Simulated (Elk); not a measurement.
Planning a run of Elk 11.2.3 (patched build) on RbBr (Pm-3m). The input:

```
tasks
  185
  186
  187

xctype
  3

rgkmax
  8.5

gmaxvr
  18.0

lmaxapw
  10

lmaxo
  8

nxlo
  2

lorbcnd
  .true.

autolinengy
  .true.

tshift
  .false.

ngridk
  4 4 4

vkloff
  0.05 0.15 0.25

nempty
  10

swidth
  0.00551

scissor
  0.09512

gmaxrf
  2.5

wplot
  308 100 0
  0.0 0.5667

optcomp
  1 1
  2 2
  3 3

nvbse
  3

ncbse
  3

hxbse
  .false.

sppath
  './'

avec
  7.7971560660 0.0000000000 0.0000000000
  0.0000000000 7.7971560660 0.0000000000
  0.0000000000 0.0000000000 7.7971560660

atoms
  2
  'Rb.in'
  1
  0.0000000000 0.0000000000 0.0000000000
  'Br.in'
  1
  0.5000000000 0.5000000000 0.5000000000
```

```sh
OMP_NUM_THREADS=4 elk > log
```

**Question.** Estimate wall time and host memory on 4 threads of Arm Neoverse V1, shared host.

It took 47 s; on shared hardware allow 23 s to 93 s. Peak host memory was 0.17 GiB.

The matrix is small, so building the kernel's matrix elements and any screening outweighs its diagonalisation.

[Paths, hosts, dates, memory and timing lines, banners, echoed tables and standing remarks are left out of the program output.]

[Logs are printed without paths, hosts, clocks, repeated set-up lines and the standing remarks that a program may print on its own settings, such as how far it seeks lower states.]

[Runs of the session that timed out or met a known fault of the program may be left out.]

[Hosts, paths, dates, database ids (printed as entryN), source tags and the programs' standing remarks are cut or masked in the printed files.]
